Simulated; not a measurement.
## Gd2In: parallel and opposed starts

Aim: find out whether Gd2In carries moments, and which collinear order costs least.

Main program and level: unnamed code; PBEsol with U = 6 eV on Gd f; plane-wave spin-polarised DFT, collinear, default PAW files, self-consistent single point.

## (1) The structure

It takes space group P6_3/mmc (No. 194, hexagonal). The conventional cell has a = 5.413 Å, b = 5.413 Å, c = 6.756 Å, α = 90.00°, β = 90.00°, γ = 120.00°. Nearest to Gd lie 5 In at 3.13 to 3.38 Å and 6 Gd at 3.55 Å. Nearest to Gd lie 8 Gd at 3.38 to 3.55 Å and 6 In at 3.55 Å. Nearest to In lie 11 Gd at 3.13 to 3.55 Å. Farther neighbours are not listed.

## (2) Start 1: ferro ++++

The first start has every moment pointing the same way.

input.yaml

```yaml
crystal:
  lattice:
    - [5.413, 0.0, 0.0]
    - [-2.7065, 4.6877955107, 0.0]
    - [0.0, 0.0, 6.756]
  atoms:
    - { symbol: Gd, position: [0.3333333333, 0.6666666667, 0.75], spin: 7.0 }
    - { symbol: Gd, position: [0.6666666667, 0.3333333333, 0.25], spin: 7.0 }
    - { symbol: Gd, position: [0.0, 0.0, 0.0], spin: 7.0 }
    - { symbol: Gd, position: [0.0, 0.0, 0.5], spin: 7.0 }
    - { symbol: In, position: [0.3333333333, 0.6666666667, 0.25] }
    - { symbol: In, position: [0.6666666667, 0.3333333333, 0.75] }
magnetization:
  spin_polarized: true
kpoints:
  mp_grid: { grid: [8, 8, 6] }
hamiltonian:
  xc: pbesol
  hubbard: { sites: [{ species: Gd, l: f, u_eff: 6.0 }] }
scf:
  occupations: { method: fermi_dirac, width: 0.05 }
  lower_state_search: "off"
checkpoint:
  write: ground.run
  compress: false
  write_wavefunctions: false
  write_every: 100000
```

Command:

```bash
$ dft run input.yaml --threads 4 --pin off --max-ram 8192MiB --backend cpu --events-out ev --progress --plain --runs-dir out
```

The runs that follow: start 2: antiferro ++−−; order 3, typed as antiferro q=(0,1/2,1/2) +−+−+−+−; order 4, typed as antiferro q=(0,1/2,0) +−−++−−+; order 5, typed as antiferro +−+−; start 6: antiferro q=(0,0,1/2) +−+−+−−+; the states side by side; do the couplings give these energies?. Settings of the main run: cutoff 420 eV, 8×8×6 k-mesh, Fermi-Dirac occupations, smearing width 0.05 eV, search for lower states off, start orbitals atoms.

In doubt: couplings from runs with rigid moments are approximate, which bears on exchange couplings and what follows from them.

What does the calculation give for the largest site moment in that state?

The site moments add up to 29.30 μB, near the cell's 30.50 μB; the rest lies between the atoms. Of the runs that finished, the ferromagnetic state from the start «ferro ++++» lies lowest, with moments up to 7.45 μB, 45 meV a magnetic atom below the next, an antiferromagnetic state. The moments on Gd change by no more than 3 % between the orders, so they keep their size.

| Quantity | Value |
| --- | --- |
| lowest state found | ferromagnetic (started as ferro ++++) |
| largest site moment in that state | 7.45 μB |
| net moment a cell in that state | 30.5 μB |
| next state | antiferromagnetic, 45.5 meV a magnetic atom higher |

The couplings rank the orders otherwise than the self-consistent runs; why was not tested. Not in the ranking, since the run did not finish: «antiferro q=(0,1/2,1/2) +−+−+−+−».

Wall times in the study that this comes from, which may hold more runs than are used here (PBEsol+U, spin-polarised, Gd2In, cutoff 420 eV), all on 4 threads of Arm Neoverse V1, shared host:

| run | atoms | k-mesh | runs | wall time |
| --- | --- | --- | --- | --- |
| SCF | 6 | 8×8×6 | 3 | 31 to 55 s each |
| SCF | 12 | 8×4×6 | 1 | 3.4 min |
| SCF | 12 | 8×8×3 | 1 | 85 s |
| SCF, exchange couplings and bands, from a saved state | 6 | 8×8×6 | 1 | 2.6 min |

Each time is that of one step. Some steps read the files of earlier runs, which need not all be listed here.

[Logs and program files are shortened in this print: banners, set-up blocks, solver, clock and traceback lines can be left out without a mark of their own.]

[Logs are printed without paths, hosts, clocks, repeated set-up lines and the standing remarks that a program may print on its own settings, such as how far it seeks lower states.]

[Hosts, paths, dates, database ids (printed as entryN), source tags and the programs' standing remarks are cut or masked in the printed files.]

[Where a cell is said to come from a database of computed structures, the database is the Materials Project.]
